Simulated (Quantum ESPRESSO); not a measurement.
Entries from a set of simulations; values are calculated unless marked as measured.

### How GaP absorbs and reflects light

It takes space group F-43m (No. 216, cubic). Conventional cell: a = 5.451 Å, b = 5.451 Å, c = 5.451 Å, α = 90.00°, β = 90.00°, γ = 90.00°. Ga has 4 P at 2.36 Å nearest. P has 4 Ga at 2.36 Å nearest. Farther neighbours are not listed.

```
Ga P
1.0
     0.00000    2.72525    2.72525
     2.72525    0.00000    2.72525
     2.72525    2.72525    0.00000
Ga P
1 1
Cartesian
  0.0000 0.0000 0.0000
  4.0879 4.0879 4.0879
```

* method: DFT, PBE, plane waves with norm-conserving potentials (PseudoDojo), scalar-relativistic, independent-particle optical response without local fields and without the non-local commutator (and 2 further levels or steps)
* program: Quantum ESPRESSO 7.5
* settings of one run: response mesh 11×11×11, line width 0.4 eV, cutoff 90 Ry
* cost: 4 runs, 7.3 min in all on 4 MPI ranks of Arm Neoverse V2, shared host (the runs of this entry)
* notes: Excitons and phonon-assisted transitions are missing, and so are local fields; PBE gaps are as a rule too small, which pulls the onset down and ε∞ up. epsilon.x leaves out the commutator of the non-local potential, so its intensities are off, as a rule too high.
* electronic dielectric constant ε∞, mean over x, y and z (by symmetry where fewer were run) (independent particles): 11.1
* main peak of Im epsilon, first axis: 4.39 eV
* centre of weight of the strongest loss peak in the window, first axis: 17.0 eV

At this level (PBE, independent particles) GaP has ε∞ = 11.1 and n = 3.39 at 1550 nm, and Im ε peaks at 4.4 eV. Distinct maxima of Im ε, read by a parabola through the highest points, lie at 2.82 eV (10), 4.39 eV (27) and 5.24 eV (18).

[Machine, clock, banner and «Message from routine» lines are left out of the logs.]

[Logs are printed without paths, hosts, clocks, repeated set-up lines and the standing remarks that a program may print on its own settings, such as how far it seeks lower states.]

[Hosts, paths, dates, database ids (printed as entryN), source tags and the programs' standing remarks are cut or masked in the printed files.]
